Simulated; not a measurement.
# What KCdF3 (Pm-3m) distorts into, part 2 of 2

Wanted: the energy along a soft mode of KCdF3 (Pm-3m) and the structure at the end.

DFT PBEsol, scalar-relativistic, plane waves, PAW; PAW set soft_1.

So far, highest frequency on the path or at a solved wavevector (cm⁻¹): step 2 (the dispersion) 509. Also lowest frequency on the path (cm⁻¹): step 2 -97.6.

## Step 4: The mode frozen in, largest atomic shift 0.45 Å

The atoms are moved along the unstable eigenvector, the largest shift by 0.45 Å, with the cell fixed.

File input.yaml:

```yaml
crystal:
  lattice:
    - [4.3853585298, 4.3853585298, 0.0]
    - [4.3853585298, 0.0, 4.3853585298]
    - [4.3853585298, 0.0, -4.3853585298]
  atoms:
    - { symbol: K, position: [0.0, 0.0, 0.0] }
    - { symbol: K, position: [0.0, 0.5, 0.5] }
    - { symbol: Cd, position: [0.5, 0.25, 0.75] }
    - { symbol: Cd, position: [0.5, 0.75, 0.25] }
    - { symbol: F, position: [0.5, 0.5362795937, -0.0362795937] }
    - { symbol: F, position: [0.5, -0.0362795937, 0.5362795937] }
    - { symbol: F, position: [0.0, 0.5362795937, -0.0362795937] }
    - { symbol: F, position: [0.0, -0.0362795937, 0.5362795937] }
    - { symbol: F, position: [0.4274408126, 0.0725591874, 1.0725591874] }
    - { symbol: F, position: [0.5725591874, 0.4274408126, 0.4274408126] }
kpoints:
  mp_grid: { grid: [6, 6, 6] }
hamiltonian:
  xc: pbesol
  pseudopotentials: { kind: paw, paw: { folder: soft_1 }, xc_functional: pbe }
scf:
  occupations: { method: gaussian, width: 0.02 }
output:
  forces: true
  stress: true
  eigenvalues: true
```

Command:

```sh
$ dft run input.yaml --threads 4 --pin off --max-ram 10240MiB --backend cpu --events-out ev --progress --plain --runs-dir out
```

Numbers of over 12 decimals in the logs are rounded to 6 here.

Output:

```text
[...]
Crystal: 10 atoms, lattice volume = 168.673 Å³
Basis set: ecut = 420 eV, 3287 PW (Γ), exchange–correlation on 90×90×90 points (8 copies of the dense FFT grid, shifted against one another)
Bands: 60, of which v1, the nominal top of the filled ones, is band 50 counted from 1 (49 counted from 0)
Symmetry: 8 space group operations
[...]
k-points: 46 of 216
[...]
k-point 0: bands = [... 46 lower, 2.4009, 2.4038, 3.5706, 3.6508, 6.7126, 11.4535, 11.5694, 11.6845, ... 4 higher]
  k-point 1: bands = [... 46 lower, 2.3646, 2.3955, 3.4250, 3.5028, 7.0447, 11.0189, 11.6590, 11.7572, ... 4 higher]
  k-point 2: bands = [... 46 lower, 2.3416, 2.4142, 3.0529, 3.1224, 7.8836, 10.0622, 12.1058, 12.1810, ... 4 higher]
  k-point 45: bands = [... 46 lower, 2.3151, 2.3313, 2.7919, 3.3248, 9.3478, 9.9556, 10.9998, 11.6408, ... 4 higher]
[key lines of the parts left out:]
SCF converged after 10 iterations
Free energy (F): -24210.398919 eV
Fermi energy:    5.181689 eV
P = ⅓ Tr σ = -1.4140 GPa (-14.140 kbar)
```

Elapsed: 8.1 s, on 4 threads of Arm Neoverse V1, shared host; peak memory 0.73 GiB; 32 s of CPU time.

This step gave:

```yaml
pressure: -1.414 GPa
gap_on_the_k_mesh: 3.062 eV
energy_from_the_undistorted_cell: -16.54 meV/atom
```

The energy, extrapolated to zero smearing, is -16.54 meV/atom against the undistorted cell.

The run ends at a pressure of -1.41 GPa, with forces up to 0.10 eV/Å.

## Step 5: Energy along the mode, all amplitudes (two of the runs are shown above)

An imaginary frequency means negative curvature, so the energy should fall and then rise again as anharmonic terms take over.

This step gave:

| Property | Result |
| --- | --- |
| depth at the lowest point sampled | 16.54 meV/atom |
| largest atomic shift at that point | 0.45 Å |

Energy from the parent against largest atomic shift:

| largest atomic shift (Å) | energy from the parent (meV/atom) |
| --- | --- |
| 0.000 | 0 |
| 0.040 | -0.212 |
| 0.080 | -0.842 |
| 0.140 | -2.51 |
| 0.220 | -5.84 |
| 0.320 | -10.9 |
| 0.450 | -16.5 |
| 0.600 | -15.3 |

Displacement at unit largest shift by atom:

| atom | x (Å) | y (Å) | z (Å) | size |
| --- | --- | --- | --- | --- |
| K1 | 0.000 | 0.000 | 0.000 | 0.000 |
| K2 | 0.000 | 0.000 | 0.000 | 0.000 |
| Cd3 | 0.000 | 0.000 | 0.000 | 0.000 |
| Cd4 | 0.000 | 0.000 | 0.000 | 0.000 |
| F5 | 0.000 | 0.000 | 0.707 | 0.707 |
| F6 | 0.000 | 0.000 | -0.707 | 0.707 |
| F7 | 0.000 | 0.000 | 0.707 | 0.707 |
| F8 | 0.000 | 0.000 | -0.707 | 0.707 |
| F9 | 0.707 | -0.707 | 0.000 | 1.000 |
| F10 | -0.707 | 0.707 | 0.000 | 1.000 |

The lowest of the steps tried is at 0.45 Å, 16.5 meV/atom below the parent; the bottom of the well need not coincide with a step.

## Step 6: Relaxation from the frozen mode

Starting from the lowest point found, all atoms and the cell are let go, so that strain and other modes of the same symmetry can join in.

Edit input.yaml of step 4 so:

```diff
@@ -22,3 +22,3 @@
 scf:
-  occupations: { method: gaussian, width: 0.02 }
+  occupations: { method: fixed }
 output:
@@ -27 +27,6 @@
   eigenvalues: true
+relax:
+  adjacent_minimum: "off"
+  f_tol: 0.002
+  max_steps: 120
+  cell: { stress_tol: 0.03 }
```

Output:

```text
[...]
Crystal: 10 atoms, lattice volume = 168.673 Å³
Basis set: ecut = 420 eV, 3287 PW (Γ), exchange–correlation on 90×90×90 points (8 copies of the dense FFT grid, shifted against one another)
Bands: 60, of which v1, the nominal top of the filled ones, is band 50 counted from 1 (49 counted from 0)
Symmetry: 8 space group operations
[...]
k-points: 46 of 216
[...]
SCF iter   1: F=—  HF=-24229.047707 eV  |F-HF|=—  |Δ(HF+E_count)|=         —  Δρ=2.10e-1  dr2=6.26e1  ethr=3.10e-3  ⟨swp⟩=4.7  Hψ=9049  notcnv=0  defer=347
[...]
SCF iter  10: F=-24210.398919 eV  HF=-24210.398919 eV  |F-HF|=3.69e-8  |Δ(HF+E_count)|=   1.05e-6  Δρ=3.06e-6  dr2=1.69e-8  ethr=1.00e-10  ⟨swp⟩=13.5  Hψ=14784  notcnv=0
SCF 1 converged in 10 iterations: F = -24210.398919 eV  dr2 = 1.69e-8
[...]
relax step   1: F+E_penalty+E_count = -24210.39891946 eV  Δ(F+E_penalty+E_count) = +0.000e0 eV  max|allowed force component| = 9.042e-2 eV/Å  Δτ_max = 0.0000 Å  P = -1.414 GPa  Ω = 168.673 Å³  (10 SCF iters, dr2 threshold 1.00e-7 eV, accepted)
Crystal: 10 atoms, lattice volume = 163.698 Å³
Basis set: ecut = 420 eV, 3163 PW (Γ), exchange–correlation on 90×90×90 points (8 copies of the dense FFT grid, shifted against one another)
[...]
iter 1 solved again at ethr=1.58e-4 eV; its pass at ethr=3.10e-3 eV (dr2=1.58e-1 eV) is discarded
[...]
SCF iter   8: F=-24210.459883 eV  HF=-24210.459883 eV  |F-HF|=1.80e-7  |Δ(HF+E_count)|=   1.56e-6  Δρ=8.05e-6  dr2=1.18e-7  ethr=1.00e-9  ⟨swp⟩=12.0  Hψ=12906  notcnv=0
SCF 2 converged in 8 iterations: F = -24210.459883 eV  dr2 = 1.18e-7
[...]
relax step   2: F+E_penalty+E_count = -24210.45988330 eV  Δ(F+E_penalty+E_count) = -6.096e-2 eV  max|allowed force component| = 1.157e-1 eV/Å  Δτ_max = 0.0867 Å  P = +0.120 GPa  Ω = 163.698 Å³  energy of the carried Pulay correction = +8.703e-3 eV  (8 SCF iters, dr2 threshold 1.00e-6 eV, accepted)
Crystal: 10 atoms, lattice volume = 160.437 Å³
Basis set: ecut = 420 eV, 3123 PW (Γ), exchange–correlation on 90×90×90 points (8 copies of the dense FFT grid, shifted against one another)
[...]
SCF iter   7: F=-24210.468967 eV  HF=-24210.468967 eV  |F-HF|=1.94e-7  |Δ(HF+E_count)|=   3.95e-6  Δρ=1.44e-5  dr2=4.34e-7  ethr=8.37e-10  ⟨swp⟩=11.8  Hψ=13935  notcnv=0
SCF 3 converged in 7 iterations: F = -24210.468967 eV  dr2 = 4.34e-7
[...]
relax step   3: F+E_penalty+E_count = -24210.46896685 eV  Δ(F+E_penalty+E_count) = -9.084e-3 eV  max|allowed force component| = 9.981e-2 eV/Å  Δτ_max = 0.1166 Å  P = +0.890 GPa  Ω = 160.437 Å³  energy of the carried Pulay correction = +1.455e-2 eV  (7 SCF iters, dr2 threshold 8.37e-7 eV, accepted)
[...]
relax step   4: F+E_penalty+E_count = -24210.48205565 eV  Δ(F+E_penalty+E_count) = -1.309e-2 eV  max|allowed force component| = 2.211e-2 eV/Å  Δτ_max = 0.0449 Å  P = +0.260 GPa  Ω = 162.284 Å³  energy of the carried Pulay correction = +1.122e-2 eV  (7 SCF iters, dr2 threshold 1.00e-6 eV, accepted)
[...]
relax step   5: F+E_penalty+E_count = -24210.48202908 eV  Δ(F+E_penalty+E_count) = +2.657e-5 eV  max|allowed force component| = 1.080e-2 eV/Å  Δτ_max = 0.0233 Å  P = -0.099 GPa  Ω = 162.798 Å³  energy of the carried Pulay correction = +1.030e-2 eV  (6 SCF iters, dr2 threshold 2.08e-7 eV, accepted)
[...]
relax step   6: F+E_penalty+E_count = -24210.48257871 eV  Δ(F+E_penalty+E_count) = -5.496e-4 eV  max|allowed force component| = 7.547e-4 eV/Å  Δτ_max = 0.0059 Å  P = -0.001 GPa  Ω = 162.659 Å³  energy of the carried Pulay correction = +1.055e-2 eV  (6 SCF iters, dr2 threshold 6.52e-8 eV, accepted)
[...]
relax step   7: F+E_penalty+E_count = -24210.47447446 eV  Δ(F+E_penalty+E_count) = +8.104e-3 eV  max|allowed force component| = 8.167e-4 eV/Å  Δτ_max = 0.0000 Å  P = -0.116 GPa  Ω = 162.659 Å³  stress off target by 1.51e-1 GPa  SCF on the basis re-selected at this cell (its energy is not comparable with the rows above)  (7 SCF iters)
[...]
relax step   8: F+E_penalty+E_count = -24210.47527942 eV  Δ(F+E_penalty+E_count) = -8.050e-4 eV  max|allowed force component| = 9.470e-4 eV/Å  Δτ_max = 0.0030 Å  P = +0.023 GPa  Ω = 162.276 Å³  energy of the carried Pulay correction = +6.725e-4 eV  (6 SCF iters, dr2 threshold 5.70e-8 eV, accepted)
[...]
relax step   9: F+E_penalty+E_count = -24210.47517930 eV  Δ(F+E_penalty+E_count) = +1.001e-4 eV  max|allowed force component| = 7.311e-4 eV/Å  Δτ_max = 0.0012 Å  P = -0.001 GPa  Ω = 162.337 Å³  energy of the carried Pulay correction = +5.654e-4 eV  (7 SCF iters, dr2 threshold 2.80e-9 eV, accepted)
[...]
SCF iter   4: F=-24210.474523 eV  HF=-24210.474523 eV  |F-HF|=1.09e-11  |Δ(HF+E_count)|=   5.07e-9  Δρ=1.46e-7  dr2=2.02e-11  ethr=1.00e-12  ⟨swp⟩=11.5  Hψ=15764  notcnv=0
SCF 10 converged in 4 iterations: F = -24210.474523 eV  dr2 = 2.02e-11
relax step  10: F+E_penalty+E_count = -24210.47452345 eV  Δ(F+E_penalty+E_count) = +6.559e-4 eV  max|allowed force component| = 7.309e-4 eV/Å  Δτ_max = 0.0000 Å  P = -0.005 GPa  Ω = 162.337 Å³  stress off target by 7.82e-3 GPa  SCF on the basis re-selected at this cell (its energy is not comparable with the rows above)  (4 SCF iters)
[...]
SCF converged after 4 iterations
Free energy (F): -24210.474523 eV
[...]
Internal energy: -24210.474523 eV  (E = F + TS)
E sigma→0 (E₀):  -24210.474523 eV
Fermi energy:    3.938312 eV
[...]
--- Forces (eV/Å), atoms counted from 1 ---
  atom   1  K     -0.00073091     0.00073091     0.00000000
  atom   2  K      0.00073091    -0.00073091     0.00000000
  atom   3  Cd     0.00000000     0.00000000     0.00000000
  atom   4  Cd     0.00000000    -0.00000000    -0.00000000
  atom   5  F     -0.00000000    -0.00000000    -0.00001112
  atom   6  F      0.00000000     0.00000000     0.00001112
  atom   7  F     -0.00000000    -0.00000000    -0.00001112
  atom   8  F      0.00000000     0.00000000     0.00001112
  atom   9  F      0.00001136    -0.00001136     0.00000000
  atom  10  F     -0.00001136     0.00001136     0.00000000
  max |Σ_I F_I| component: 2.10e-19 eV/Å
--- Stress (GPa, compression-positive) ---
       -0.004815      -0.003007      -0.000000
       -0.003007      -0.004815      -0.000000
       -0.000000      -0.000000      -0.006441
  P = ⅓ Tr σ = -0.0054 GPa (-0.054 kbar)
--- Band table (eV; the first three rows and the last of 46) ---
  k-point 0: bands = [... 46 lower, 2.6490, 2.6662, 3.9242, 3.9383, 7.1484, 11.8520, 12.1119, 12.2272, ... 6 higher]
  k-point 1: bands = [... 46 lower, 2.6220, 2.6988, 3.7824, 3.8036, 7.4791, 11.4822, 12.0617, 12.2700, ... 6 higher]
  k-point 2: bands = [... 46 lower, 2.6927, 2.7809, 3.4150, 3.4543, 8.3187, 10.5100, 12.5442, 12.6021, ... 6 higher]
  k-point 45: bands = [... 46 lower, 2.6435, 2.7084, 3.2046, 3.6727, 9.7482, 10.3636, 11.4709, 12.0804, ... 6 higher]
--- Relaxed structure (8 steps of the walk, 8 accepted, 2 SCFs on fresh bases) ---
  F+E_penalty+E_count = -24210.47452345 eV   max|allowed force component| = 7.309e-4 eV/Å   (the final SCF, on the basis selected at the relaxed cell)
  cell:  # Å, volume = 162.3374 Å³
    - [4.324843, 4.324843, 0.0]
    - [4.345291, -0.020449, 4.298930]
    - [4.345291, -0.020449, -4.298930]
  atoms:
    - { symbol: K, position: [0.013916, -0.013916, -0.013916] }
    - { symbol: K, position: [-0.013916, 0.513916, 0.513916] }
    - { symbol: Cd, position: [0.500000, 0.250000, 0.750000] }
    - { symbol: Cd, position: [0.500000, 0.750000, 0.250000] }
    - { symbol: F, position: [0.5, 0.551189, -0.051189] }
    - { symbol: F, position: [0.5, -0.051189, 0.551189] }
    - { symbol: F, position: [0.0, 0.551189, -0.051189] }
    - { symbol: F, position: [0.0, -0.051189, 0.551189] }
    - { symbol: F, position: [0.409268, 0.090732, 1.090732] }
    - { symbol: F, position: [0.590732, 0.409268, 0.409268] }
```

The job ended after 70 s (4 threads; peak memory 0.78 GiB; 4.6 min of CPU time).

Relaxation path:

| step | energy less that of the first step (eV) | largest force component (eV/Å) | pressure (GPa) | volume (Å³) |
| --- | --- | --- | --- | --- |
| 1 | 0.0000 | 0.0904 | -1.41 | 168.67 |
| 2 | -0.0610 | 0.1157 | 0.12 | 163.70 |
| 3 | -0.0700 | 0.0998 | 0.89 | 160.44 |
| 4 | -0.0831 | 0.0221 | 0.26 | 162.28 |
| 5 | -0.0831 | 0.0108 | -0.10 | 162.80 |
| 6 | -0.0837 | 0.0008 | 0.00 | 162.66 |
| 7* | -0.0756 | 0.0008 | -0.12 | 162.66 |
| 8 | -0.0764 | 0.0009 | 0.02 | 162.28 |
| 9 | -0.0763 | 0.0007 | 0.00 | 162.34 |
| 10* | -0.0756 | 0.0007 | -0.01 | 162.34 |

Relaxation steps marked * repeat the geometry before them on a plane-wave basis chosen anew for their cell, so energy and pressure can jump there.

The run keeps the 8 symmetry operations that it works with, so distortions that break them were not tested.

| conventional cell, symmetrised | before | after | change |
| --- | --- | --- | --- |
| a (Å) | 6.202 | 6.116 | -1.4 % |
| b (Å) | 8.771 | 8.598 | -2.0 % |
| c (Å) | 6.202 | 6.174 | -0.4 % |
| volume (Å³/atom) | 16.87 | 16.23 | -3.8 % |

The atoms that moved most (Å, as changes of fractional coordinates times the final cell):

| atom | dx | dy | dz | length |
| --- | --- | --- | --- | --- |
| F7 | 0.000 | 0.000 | 0.128 | 0.128 |
| F8 | 0.000 | 0.000 | -0.128 | 0.128 |
| F5 | 0.000 | 0.000 | 0.128 | 0.128 |
| F6 | 0.000 | 0.000 | -0.128 | 0.128 |
| F9 | 0.079 | -0.079 | 0.000 | 0.112 |
| F10 | -0.079 | 0.079 | 0.000 | 0.112 |
| K1 | -0.061 | 0.061 | 0.000 | 0.086 |
| K2 | 0.061 | -0.061 | 0.000 | 0.086 |

The relaxed structure:

```cif
data_structure
_symmetry_space_group_name_H-M 'P 1'
_symmetry_Int_Tables_number 1
_cell_length_a 6.1163
_cell_length_b 6.1125
_cell_length_c 6.1125
_cell_angle_alpha 89.385
_cell_angle_beta 59.980
_cell_angle_gamma 59.980
_cell_volume 162.34
loop_
_atom_site_label
_atom_site_type_symbol
_atom_site_fract_x
_atom_site_fract_y
_atom_site_fract_z
_atom_site_occupancy
K1 K 0.01392 0.98608 0.98608 1
K2 K 0.98608 0.51392 0.51392 1
Cd3 Cd 0.50000 0.25000 0.75000 1
Cd4 Cd 0.50000 0.75000 0.25000 1
F5 F 0.50000 0.55119 0.94881 1
F6 F 0.50000 0.94881 0.55119 1
F7 F 0.00000 0.55119 0.94881 1
F8 F 0.00000 0.94881 0.55119 1
F9 F 0.40927 0.09073 0.09073 1
F10 F 0.59073 0.40927 0.40927 1
```

Numbers from this step:

```
pressure          : -0.005357 GPa
gap on the k-mesh : 3.210 eV
volume per atom   : 16.23 Å³
```

The distorted start has space group Imma; the relaxation ends in Imma.

## Step 7: The new phase in its own primitive cell

The relaxed structure is symmetrised, reduced to its primitive cell and relaxed tightly, as its phonons need.

input.yaml, the sections that differ from step 6:

```yaml
crystal:
  lattice:
    - [-3.0581255277, 4.2989300452, 3.0870446139]
    - [3.0581255277, -4.2989300452, 3.0870446139]
    - [3.0581255277, 4.2989300452, -3.0870446139]
  atoms:
    - { symbol: K, position: [0.7360843235, 0.9860843235, 0.75] }
    - { symbol: K, position: [0.2639156765, 0.0139156765, 0.25] }
    - { symbol: Cd, position: [0.5, 0.5, 0.0] }
    - { symbol: Cd, position: [0.0, 0.5, 0.5] }
    - { symbol: F, position: [0.698811318, 0.5, 0.698811318] }
    - { symbol: F, position: [0.301188682, 0.5, 0.301188682] }
    - { symbol: F, position: [0.698811318, 0.0, 0.198811318] }
    - { symbol: F, position: [0.301188682, 0.0, 0.801188682] }
    - { symbol: F, position: [0.8407324879, 0.5907324879, 0.25] }
    - { symbol: F, position: [0.1592675121, 0.4092675121, 0.75] }
relax:
  adjacent_minimum: "off"
  f_tol: 0.001
  max_steps: 60
  cell: { stress_tol: 0.01 }
# kpoints, hamiltonian, scf, output: as in step 6
```

Output:

```text
[...]
Crystal: 10 atoms, lattice volume = 162.337 Å³
Basis set: ecut = 420 eV, 3155 PW (Γ), exchange–correlation on 90×90×90 points (8 copies of the dense FFT grid, shifted against one another)
Bands: 60, of which v1, the nominal top of the filled ones, is band 50 counted from 1 (49 counted from 0)
Symmetry: 8 space group operations
[...]
k-points: 46 of 216
[...]
- { symbol: Cd, position: [0.500000, 0.500000, 0] }
    - { symbol: Cd, position: [0, 0.5, 0.5] }
    - { symbol: F, position: [0.698816, 0.5, 0.698816] }
    - { symbol: F, position: [0.301184, 0.5, 0.301184] }
    - { symbol: F, position: [0.698816, 5.551115123125783e-17, 0.198816] }
    - { symbol: F, position: [0.301184, 0.0, 0.801184] }
    - { symbol: F, position: [0.840778, 0.590778, 0.250000] }
    - { symbol: F, position: [0.159222, 0.409222, 0.75] }
[key lines of the parts left out:]
SCF converged after 4 iterations
Free energy (F): -24210.474525 eV
Fermi energy:    3.939389 eV
P = ⅓ Tr σ = 0.0001 GPa (0.001 kbar)
```

It took 21 s on 4 threads; peak memory 0.75 GiB; 81 s of CPU time.

Little changed from the start: no atom moved by 0.005 Å and no cell edge by 0.1 %.

This step gave:

```yaml
pressure: 1.19e-4 GPa
direct_gap_on_mesh: 3.210 eV
```

The largest force component left is 0.58 meV/Å and the pressure is 0.000 GPa, within the tolerances set. The cell now holds 16.23 Å³/atom.

## Step 8: Summary of results

| Item | Value |
| --- | --- |
| unstable mode of the parent | q = (-0.5, -0.5, -0.5), 98i cm⁻¹ |
| depth at the lowest point sampled | 16.5 meV/atom |
| largest atomic shift at that point | 0.45 Å |
| space group reached (within 0.01 Å) | Imma |
| energy gained over the parent (first relaxation, on the mesh of the frozen mode) | 24.1 meV/atom |
| volume per atom, phase reached | 16.2 Å³ |
| gap on the k-mesh, phase reached | 3.21 eV |

Along this mode the structure falls into Imma, 24.1 meV/atom below the parent. At the parent's cell the well is 16.54 meV/atom deep on the steps tried, with its lowest point at a shift of 0.45 Å. Relaxing atoms and cell changes the gain by +7.56 meV/atom against the lowest step (energies at zero smearing). The modes of the phase reached were not computed on this path. Of the 4 patterns followed to their end from this parent, this one reaches the lowest energy. Each path keeps the symmetry of its pattern, so a lower phase may lie along a pattern not tried. The PAW files were made for PBE and serve the other functionals too.

[Logs are printed without paths, hosts, clocks, repeated set-up lines and the standing remarks that a program may print on its own settings, such as how far it seeks lower states.]

[Hosts, paths, dates, database ids (printed as entryN), source tags and the programs' standing remarks are cut or masked in the printed files.]
